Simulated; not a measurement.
# From PBEsol to G0W0: CaHBr (layers cut from the bulk crystal)

Aim: the quasiparticle gap of CaHBr (layers cut from the bulk crystal), starting from PBEsol.

Method: PBEsol, then G0W0 on it, plane waves, PAW.

**1. The starting structure**

The cell holds 6 atoms: 2 Br, 2 Ca and 2 H. Its edges and angles: a = 3.858 Å, b = 3.858 Å, c = 37.600 Å, α = 90.0°, β = 90.0°, γ = 90.0°. It derives from CaHBr. Vacuum lies along c.

The start is a generated structure, not a measured one. In the band run's own cell and settings the largest force is 0.06 eV/Å. The default PAW set here is soft_2. Its files were made with PBE. The Coulomb interaction is cut off across the vacuum.

**2. Relaxing the structure**

The structure is relaxed first.

This step: DFT, PBEsol-D3(BJ), plane waves, PAW.

Contents of input.yaml:

```yaml
crystal:
  lattice:
    - [3.858, 0.0, 0.0]
    - [0.0, 3.858, 0.0]
    - [0.0, 0.0, 37.6]
  atoms:
    - { symbol: Br, position: [0.0, 0.5, 0.4305683489] }
    - { symbol: Ca, position: [0.5, 0.0, 0.4705441511] }
    - { symbol: H, position: [0.5, 0.5, 0.5] }
    - { symbol: H, position: [0.0, 0.0, 0.5] }
    - { symbol: Ca, position: [0.0, 0.5, 0.5294558489] }
    - { symbol: Br, position: [0.5, 0.0, 0.5694316511] }
  periodic: [true, true, false]
kpoints:
  mp_grid: { grid: [6, 6, 1] }
hamiltonian:
  xc: pbesol
  dispersion: d3bj
scf:
  occupations: { method: fermi_dirac, width: 0.02 }
relax:
  f_tol: 0.01
  max_steps: 100
  cell: {}
output:
  write_density: true
  write_potential: true
  elf: true
  volumetric_format: npy
```

The run is started by

```
$ dft run input.yaml --threads 8 --pin off --max-ram 17510MiB --backend cpu --events-out ev --progress --plain --runs-dir out
```

Numbers of over 12 decimals in the logs are rounded to 6 here.

Log:

```text
Engine: dft, aarch64-unknown-linux-gnu
Pseudopotentials: kind: paw
Pseudopotential: Br, paw, valence charge 7, recommended cutoff 420 eV (normal), Br.paw
Pseudopotential: Ca, paw, valence charge 10, recommended cutoff 420 eV (normal), Ca.paw
Pseudopotential: H, paw, valence charge 1, recommended cutoff 420 eV (normal), H.paw
Functional definition: PBEsol
  exchange = pbesol_x
  correlation = pbesol_c
Crystal: 6 atoms, lattice volume = 559.645 Å³
Basis set: ecut = 420 eV, 11029 PW (Γ), exchange–correlation on 54×54×512 points (8 copies of the dense FFT grid, shifted against one another)
Bands: 24, of which v1, the nominal top of the filled ones, is band 18 counted from 1 (17 counted from 0)
Symmetry: 16 space group operations
Space group: P4/nmm (ITA 129), of the structure as read, at distance tolerance 8.2e-5 Å
k-points: 10 of 36
Non-local potential: Br, projectors of the file, l = 0: 2, l = 1: 2, l = 2: 2
Non-local potential: Ca, projectors of the file, l = 0: 3, l = 1: 2, l = 2: 2
Non-local potential: H, projectors of the file, l = 0: 2, l = 1: 1
PAW form: soft (Blöchl's): semilocal exchange-correlation on the pseudo side does not see the compensation charge
PAW frozen core: Br, regenerated for the run's functional, and the local potential with it (the file was generated under x = pbe(κ = 0.804, μ = 0.219515), c = pbe(β = 0.066725))
PAW frozen core: Ca, regenerated for the run's functional, and the local potential with it (the file was generated under x = pbe(κ = 0.804, μ = 0.219515), c = pbe(β = 0.066725))
PAW one-centre angular grid: Br, 110 points (default); XC on 64 Gauss nodes
PAW one-centre angular grid: Ca, 110 points (default); XC on 64 Gauss nodes
PAW one-centre angular grid: H, 110 points (default); XC on 64 Gauss nodes
Initial density: superposition of atomic densities (neutral atoms: chi_scale 0, normalization atom), corrected by the library's trained network
Initial wavefunctions: pseudopotential atomic-orbital guess
Functional: x = pbesol(κ = 0.804, μ = 0.123457), c = pbesol(β = 0.046)
SCF iter   1: F=—  HF=-9100.544669 eV  |F-HF|=—  |Δ(HF+E_count)|=         —  Δρ=2.24e-3  dr2=2.53e-2  ethr=1.77e-3  ⟨swp⟩=26.1  Hψ=3005  notcnv=0
preconditioner: auto → Resta (q_TF=auto, 1.727 Å⁻¹)  ε∞=1.6  [insulator: Δε(μ)=4.379 eV  Ē_g=9.041 eV  σ=0.020 eV  W_gap=1.00  n_scr=48 (ndim 8)  ℏωp=7.0 eV  f_vac=0.760  D(μ)=0.00/eV (n_scr^D=0)  ε∞_Penn≈1.6  vacuum switching on, ρ_ref=5.9e-3 e/Å³]
SCF iter   2: F=—  HF=-9100.540546 eV  |F-HF|=—  |Δ(HF+E_count)|=   4.12e-3  Δρ=9.04e-4  dr2=3.32e-3  ethr=7.03e-5  ⟨swp⟩=3.0  Hψ=543  notcnv=0  defer=15
SCF iter   3: F=—  HF=-9100.540410 eV  |F-HF|=—  |Δ(HF+E_count)|=   1.36e-4  Δρ=2.28e-4  dr2=8.52e-4  ethr=9.23e-6  ⟨swp⟩=3.5  Hψ=537  notcnv=0  defer=15
SCF iter   4: F=—  HF=-9100.540321 eV  |F-HF|=—  |Δ(HF+E_count)|=   8.88e-5  Δρ=7.68e-5  dr2=1.79e-5  ethr=2.37e-6  ⟨swp⟩=2.1  Hψ=336  notcnv=0  defer=15
SCF iter   5: F=—  HF=-9100.540044 eV  |F-HF|=—  |Δ(HF+E_count)|=   2.78e-4  Δρ=2.49e-5  dr2=2.23e-6  ethr=4.98e-8  ⟨swp⟩=2.8  Hψ=449  notcnv=0  defer=15
SCF iter   6: F=—  HF=-9100.540046 eV  |F-HF|=—  |Δ(HF+E_count)|=   2.42e-6  Δρ=5.67e-6  dr2=1.50e-7  ethr=6.18e-9  ⟨swp⟩=2.4  Hψ=419  notcnv=0  defer=15
SCF iter   7: F=-9100.540046 eV  HF=-9100.540046 eV  |F-HF|=3.51e-8  |Δ(HF+E_count)|=   8.18e-9  Δρ=1.37e-6  dr2=5.79e-9  ethr=2.78e-10  ⟨swp⟩=13.0  Hψ=2080  notcnv=0
SCF 1 converged in 7 iterations: F = -9100.540046 eV  dr2 = 5.79e-9
  greatest PAW one-centre occupation: 0.995 electrons in one spin orbital (limit 2), on the Ca atom at site 4 (counted from 0), in its partial waves of l = 0
relax step   1: F+E_penalty+E_count = -9100.54004602 eV  Δ(F+E_penalty+E_count) = +0.000e0 eV  max|allowed force component| = 1.046e0 eV/Å  Δτ_max = 0.0000 Å  P = -2.004 N/m  Ω = 559.645 Å³  fix = [c, alpha, beta]  reactions: c -0.000 N/m  (7 SCF iters, dr2 threshold 1.00e-7 eV, accepted)
[...]
relax step   2: F+E_penalty+E_count = -9100.70844803 eV  Δ(F+E_penalty+E_count) = -1.684e-1 eV  max|allowed force component| = 4.381e-1 eV/Å  Δτ_max = 0.1950 Å  P = -2.083 N/m  Ω = 555.486 Å³  energy of the carried Pulay correction = +2.114e-4 eV  fix = [c, alpha, beta]  reactions: c -0.000 N/m  (6 SCF iters, dr2 threshold 6.00e-7 eV, accepted)
[...]
relax step   3: F+E_penalty+E_count = -9100.77475429 eV  Δ(F+E_penalty+E_count) = -6.631e-2 eV  max|allowed force component| = 5.778e-2 eV/Å  Δτ_max = 0.0469 Å  P = -1.344 N/m  Ω = 542.265 Å³  energy of the carried Pulay correction = +8.939e-4 eV  fix = [c, alpha, beta]  reactions: c -0.000 N/m  (5 SCF iters, dr2 threshold 6.00e-7 eV, accepted)
[...]
relax step   4: F+E_penalty+E_count = -9100.79671467 eV  Δ(F+E_penalty+E_count) = -2.196e-2 eV  max|allowed force component| = 4.840e-2 eV/Å  Δτ_max = 0.0490 Å  P = -0.137 N/m  Ω = 524.491 Å³  energy of the carried Pulay correction = +1.838e-3 eV  fix = [c, alpha, beta]  reactions: c -0.000 N/m  (5 SCF iters, dr2 threshold 6.00e-7 eV, accepted)
[...]
relax step   5: F+E_penalty+E_count = -9100.79727267 eV  Δ(F+E_penalty+E_count) = -5.580e-4 eV  max|allowed force component| = 5.377e-3 eV/Å  Δτ_max = 0.0060 Å  P = -0.017 N/m  Ω = 523.172 Å³  energy of the carried Pulay correction = +1.909e-3 eV  fix = [c, alpha, beta]  reactions: c -0.000 N/m  (5 SCF iters, dr2 threshold 1.46e-7 eV, accepted)
[...]
relax step   6: F+E_penalty+E_count = -9100.79562807 eV  Δ(F+E_penalty+E_count) = +1.645e-3 eV  max|allowed force component| = 5.307e-3 eV/Å  Δτ_max = 0.0000 Å  P = -0.025 N/m  Ω = 523.172 Å³  fix = [c, alpha, beta]  reactions: c -0.000 N/m  stress off target by 2.48e-2 N/m on what of the cell is left free  SCF on the basis re-selected at this cell (its energy is not comparable with the rows above)  (6 SCF iters)
basis re-selected at this cell: Δ(F+E_penalty+E_count) = +1.645e-3 eV, ΔP = -0.008 N/m vs the last step (what re-selecting the basis moved, of the pressure what is left beyond the Pulay correction that the steps carried, after the strain that the cell walked since its last selection, with what the two solves' SCF thresholds leave and, on support functions, any second-order correction that the steps lacked; it is no measure of the basis error at this ecutwfc). The dense FFT grid was sized anew with the basis: this SCF ran on 25×25×256 points, the steps before it on 27×27×256, so part of this shift can come from that change (see relax.cell in the input reference). [rest of the remark cut]
SCF converged after 6 iterations
Free energy (F): -9100.795628 eV
Harris-Foulkes:  -9100.795628 eV  (|F-HF|=8.37e-11)
Internal energy: -9100.795628 eV  (E = F + TS)
E sigma→0 (E₀):  -9100.795628 eV
Fermi energy:    -4.726586 eV
--- Per-component energies (eV) ---
  E_band       = -708.344253
  E_kinetic    = 853.637217
  E_local      = -62023.380057  (includes V_loc(G=0)·N_el)
  E_nonlocal   = 273.144857
  E_hartree    = 30458.799678
  E_xc         = -815.355901
  E_vxc        = -575.212970  (∫ρ·V_xc dr)
  E_paw        = -6080.174331  (= ΣΔE_a)
  E_vpaw       = -154.130147  (= ΣTr[D̂ρ^β])
  E_aug_tail   = -0.002372  (compensation charges beyond the density's cutoff)
  E_ewald      = 28233.032914
  E_disp       = -0.919763  (pairwise vdW)
  E_core_change = 0.422129  (= ΣΔE_core)
  E_smearing   = -0.000000  (= −TS)
  E_closure    = -0.000000  (closes the sum)
  Σ components = -9100.795628   (vs F -9100.795628, Δ=0.00e0)
--- Forces (eV/Å), atoms counted from 1 ---
  atom   1  Br    -0.00000000     0.00000000     0.00530666
  atom   2  Ca     0.00000000     0.00000000    -0.00222609
  atom   3  H     -0.00000000     0.00000000    -0.00000000
  atom   4  H      0.00000000     0.00000000     0.00000000
  atom   5  Ca    -0.00000000     0.00000000     0.00222609
  atom   6  Br     0.00000000     0.00000000    -0.00530666
  max |Σ_I F_I| component: 2.13e-29 eV/Å
--- 2D stress c σ (N/m, compression-positive) ---
       -0.024798       0.000000       0.000000
        0.000000      -0.024798       0.000000
        0.000000       0.000000      -0.000000
  P = ½ c Tr σ = -0.0248 N/m
--- Band table (eV; the first three rows and the last of 10) ---
  k-point 0: bands = [... 14 lower, -7.5238, -7.5238, -7.2858, -6.7726, -2.6966, -1.9631 (-1.9631°), -1.3208, -1.1286, ... 2 higher]
  k-point 1: bands = [... 14 lower, -7.5328, -7.5125, -7.1384, -6.7966, -2.2912, -1.9238, -1.5806 (-1.5806°), -1.3132 (-1.3132°), ... 2 higher]
  k-point 2: bands = [... 14 lower, -7.5193, -7.4995, -7.1383, -7.1338, -2.1455, -1.9408, -1.3954, -0.9666, ... 2 higher]
  k-point 9: bands = [... 14 lower, -8.1680, -8.1680, -7.6910, -7.6910, -2.1711, -2.1711, -0.4713, -0.4713, ... 2 higher]
  ° read free of the cell's end (the report's vacuum.weakly_bound_levels)
--- Relaxed structure (5 steps of the walk, 5 accepted, 1 SCFs on fresh bases) ---
  F+E_penalty+E_count = -9100.79562807 eV   max|allowed force component| = 5.307e-3 eV/Å   (the final SCF, on the basis selected at the relaxed cell)
  cell:  # Å, volume = 523.1719 Å³
    - [3.730167, 0, 0]
    - [0, 3.730167, 0]
    - [0, 0, 37.6]
  atoms:
    - { symbol: Br, position: [0, 0.500000, 0.430261] }
    - { symbol: Ca, position: [0.500000, 0, 0.466031] }
    - { symbol: H, position: [0.500000, 0.500000, 0.500000] }
    - { symbol: H, position: [0, 0, 0.500000] }
    - { symbol: Ca, position: [0, 0.500000, 0.533969] }
    - { symbol: Br, position: [0.500000, 0, 0.569739] }
```

Wall time 7.6 s (8 threads of Arm Neoverse V2, shared host); peak memory 1.1 GiB.

The steps of the relaxation:

```tsv
step	energy less that of the first step (eV)	largest force component (eV/Å)	volume (Å³)
1	0.0000	1.0460	559.64
2	-0.1684	0.4381	555.49
3	-0.2347	0.0578	542.27
4	-0.2567	0.0484	524.49
5	-0.2572	0.0054	523.17
6*	-0.2556	0.0053	523.17
```

Relaxation steps marked * repeat the geometry before them on a plane-wave basis chosen anew for their cell, so energy and pressure can jump there.

Forces are held to the 16 operations that the run works with; a distortion that breaks them can't arise in this run.

```tsv
cell as run	before	after	change
a (Å)	3.858	3.730	-3.3 %
b (Å)	3.858	3.730	-3.3 %
```

The atoms that moved most (Å, along periodic axes as changes of fractional coordinates times the final cell, across vacuum about the mean position):

```tsv
atom	dx	dy	dz	length
Ca2	0.000	0.000	-0.170	0.170
Ca5	0.000	0.000	0.170	0.170
Br6	0.000	0.000	0.012	0.012
Br1	0.000	0.000	-0.012	0.012
```

The relaxed structure:

```xyz
6
Lattice="3.7302 0.0000 0.0000 0.0000 3.7302 0.0000 0.0000 0.0000 37.6000" Properties=species:S:1:pos:R:3
Br    0.0000    1.8651   16.1778
Ca    1.8651    0.0000   17.5228
H     1.8651    1.8651   18.8000
H     0.0000    0.0000   18.8000
Ca    0.0000    1.8651   20.0772
Br    1.8651    0.0000   21.4222
```

**3. The PBEsol band structure**

Levels along a band path and on the mesh show where this functional puts the band edges.

This step: DFT, PBEsol, plane waves, PAW.

The cell differs from the one that the last finished run ended in (c 37.600 → 33.700 Å).

Contents of input.yaml:

```yaml
crystal:
  lattice:
    - [3.7301671325, 0.0, 0.0]
    - [0.0, 3.7301671325, 0.0]
    - [0.0, 0.0, 33.7]
  atoms:
    - { symbol: Br, position: [0.0, 0.5, 0.4221900662] }
    - { symbol: Ca, position: [0.5, 0.0, 0.4620996269] }
    - { symbol: H, position: [0.5, 0.5, 0.5] }
    - { symbol: H, position: [0.0, 0.0, 0.5] }
    - { symbol: Ca, position: [0.0, 0.5, 0.5379003731] }
    - { symbol: Br, position: [0.5, 0.0, 0.5778099338] }
  periodic: [true, true, false]
kpoints:
  mp_grid: { grid: [6, 6, 1] }
  band_path:
    path: [[0, 0, 0], [0.5, 0, 0], [0.5, 0.5, 0], [0, 0.5, 0], [0, 0, 0]]
    npoints: 10
hamiltonian:
  xc: pbesol
scf:
  occupations: { method: fermi_dirac, width: 0.02 }
  n_extra_bands: 6
output:
  eigenvalues: true
  forces: true
  stress: true
  write_density: true
  write_potential: true
  elf: true
  volumetric_format: npy
```

Log:

```text
[...]
Crystal: 6 atoms, lattice volume = 468.907 Å³
Basis set: ecut = 420 eV, 9161 PW (Γ), exchange–correlation on 50×50×480 points (8 copies of the dense FFT grid, shifted against one another)
Bands: 24, of which v1, the nominal top of the filled ones, is band 18 counted from 1 (17 counted from 0)
Symmetry: 16 space group operations
[...]
k-points: 10 of 36
[...]
SCF iter   1: F=—  HF=-9099.881210 eV  |F-HF|=—  |Δ(HF+E_count)|=         —  Δρ=2.55e-3  dr2=2.62e-2  ethr=1.77e-3  ⟨swp⟩=23.9  Hψ=2861  notcnv=0
[...]
SCF iter   7: F=-9099.875864 eV  HF=-9099.875864 eV  |F-HF|=8.99e-10  |Δ(HF+E_count)|=   2.02e-7  Δρ=2.06e-6  dr2=2.87e-8  ethr=2.78e-10  ⟨swp⟩=23.4  Hψ=2537  notcnv=0
SCF 1 converged in 7 iterations: F = -9099.875864 eV  dr2 = 2.87e-8
[...]
NSCF: frozen V_eff on 41 k-points
SCF converged after 7 iterations
Free energy (F): -9099.875864 eV
[...]
Internal energy: -9099.875864 eV  (E = F + TS)
E sigma→0 (E₀):  -9099.875864 eV
Fermi energy:    -4.726818 eV
[...]
--- Forces (eV/Å), atoms counted from 1 ---
  atom   1  Br     0.00000000     0.00000000    -0.05775279
  atom   2  Ca     0.00000000     0.00000000    -0.04367467
  atom   3  H     -0.00000000     0.00000000     0.00000000
  atom   4  H     -0.00000000     0.00000000    -0.00000000
  atom   5  Ca     0.00000000     0.00000000     0.04367467
  atom   6  Br     0.00000000     0.00000000     0.05775279
  max |Σ_I F_I| component: 6.94e-18 eV/Å
--- 2D stress c σ (N/m, compression-positive) ---
        1.114489       0.000000       0.000000
        0.000000       1.114489       0.000000
        0.000000       0.000000       0.000000
  P = ½ c Tr σ = 1.1145 N/m
--- Band table (eV; the first three rows and the last of 10) ---
  k-point 0: bands = [... 14 lower, -7.5240, -7.5240, -7.2860, -6.7729, -2.6968, -1.9632 (-1.9632°), -1.3209, -1.1286, ... 2 higher]
  k-point 1: bands = [... 14 lower, -7.5329, -7.5126, -7.1386, -6.7969, -2.2914, -1.9240, -1.5807 (-1.5807°), -1.3134 (-1.3134°), ... 2 higher]
  k-point 2: bands = [... 14 lower, -7.5195, -7.4997, -7.1385, -7.1340, -2.1457, -1.9410, -1.3956, -0.9668, ... 2 higher]
  k-point 9: bands = [... 14 lower, -8.1682, -8.1682, -7.6912, -7.6912, -2.1713, -2.1713, -0.4715, -0.4715, ... 2 higher]
  ° read free of the cell's end (the report's vacuum.weakly_bound_levels)
```

It took 2.8 s on 8 threads; peak memory 0.99 GiB; 19 s of CPU time.

Numbers from this step:

```
filled bands                    : 18
gap                             : 4.062 eV
valence top at                  : k = (0.100, 0.000, 0.000)
conduction bottom at            : Γ
least direct gap                : 4.076 eV
cell height                     : 33.70 Å
thickness between outer atoms   : 5.244 Å
ionisation potential (top face) : 6.759 eV
electron affinity (top face)    : 2.697 eV
```

Over mesh and path the gap is 4.062 eV, from k = (0.100, 0.000, 0.000) to k = Γ. The least direct gap found is 4.076 eV, at k = Γ. On the 6×6×1 mesh alone the same run gives 4.076 eV, so that mesh misses an edge of PBEsol: 4.076 − 4.062 = +0.014 eV.

Electronic bands along the path, in eV, zero at the top of the highest nominally filled band:

```tsv
point	band 15	band 16	band 17	band 18	band 19	band 20	band 21	band 22
Γ	-0.77	-0.77	-0.53	-0.01	4.06	4.80	5.44	5.63
halfway	-0.77	-0.75	-0.36	-0.18	4.67	4.70	5.35	5.46
X	-0.75	-0.75	-0.51	-0.51	4.68	4.68	5.78	5.78
halfway	-1.65	-1.65	-0.66	-0.66	4.97	4.97	5.74	5.74
S	-1.41	-1.41	-0.93	-0.93	4.59	4.59	6.29	6.29
halfway	-1.65	-1.65	-0.66	-0.66	4.97	4.97	5.74	5.74
Y	-0.75	-0.75	-0.51	-0.51	4.68	4.68	5.78	5.78
halfway	-0.77	-0.75	-0.36	-0.18	4.67	4.70	5.35	5.46
Γ	-0.77	-0.77	-0.53	-0.01	4.06	4.80	5.44	5.63
```

ELF in the ca plane at fractional y = 0.000, with atoms of Ca and H and Br within 0.2 Å of it. It is the smooth field of the valence electrons, not physical close to the nuclei.

Ten even steps from '0' (0.00 × 1e-1) to '9' (9.98 × 1e-1), each cell a mean:
```
00000000000000000000039999710122210000000000
00000000000000000000013898313577764210000000
00000000000000000015652133126888887531000000
00000000000000000158886100147853688642000000
00000000000000000278788300158710288742000000
00000000000000000168887200147731488742000000
00000000000000000037874111137876887631000000
00000000000000000002321476214788876420000000
00000000000000000000017999611355432100000000
00000000000000000000159999820010000000000000
```
Columns run along c (16.0 Å, from fractional 0.24 to 0.72 of the cell), rows up along a (3.7 Å). Atoms in or near the plane, at fractional coordinates: Ca at (0.46, 0.50), H at (0.50, 0.00), Br at (0.58, 0.50).

Electrostatic potential energy in the ca plane at fractional y = 0.000, with atoms of Ca and H and Br within 0.2 Å of it. With pseudopotentials it is smooth inside the atoms' cores, unlike the true potential.

Ten even steps from '0' (-63 eV) to '9' (0 eV), each cell a mean:
```
99999999999999999999999999966999999999999999
99999999999999999999999888999999999999999999
99999999999999999999998656899999986579999999
99999999999999999999986212689999840017999999
99999999999999999999984000489999810004999999
99999999999999999999985101589999820005999999
99999999999999999999987434789999963248999999
99999999999999999999998878899999998889999999
99999999999999999999999999988999999999999999
99999999999999999999999999833899999999999999
```
Columns run along c (16.0 Å, from fractional 0.20 to 0.68 of the cell; values clipped at the 3rd and 97th percentile), rows up along a (3.7 Å). Atoms in or near the plane, at fractional coordinates: Ca at (0.46, 0.50), H at (0.50, 0.00), Br at (0.58, 0.50).

[end of part 1 of 2]

[Paths, hosts, dates, memory and timing lines, banners, echoed tables and standing remarks are left out of the program output.]

[Logs are printed without paths, hosts, clocks, repeated set-up lines and the standing remarks that a program may print on its own settings, such as how far it seeks lower states.]

[Runs of the session that timed out or met a known fault of the program may be left out.]

[Cells called generated may have been cut or substituted from an entry of the Crystallography Open Database or the Materials Project.]

[Hosts, paths, dates, database ids (printed as entryN), source tags and the programs' standing remarks are cut or masked in the printed files.]
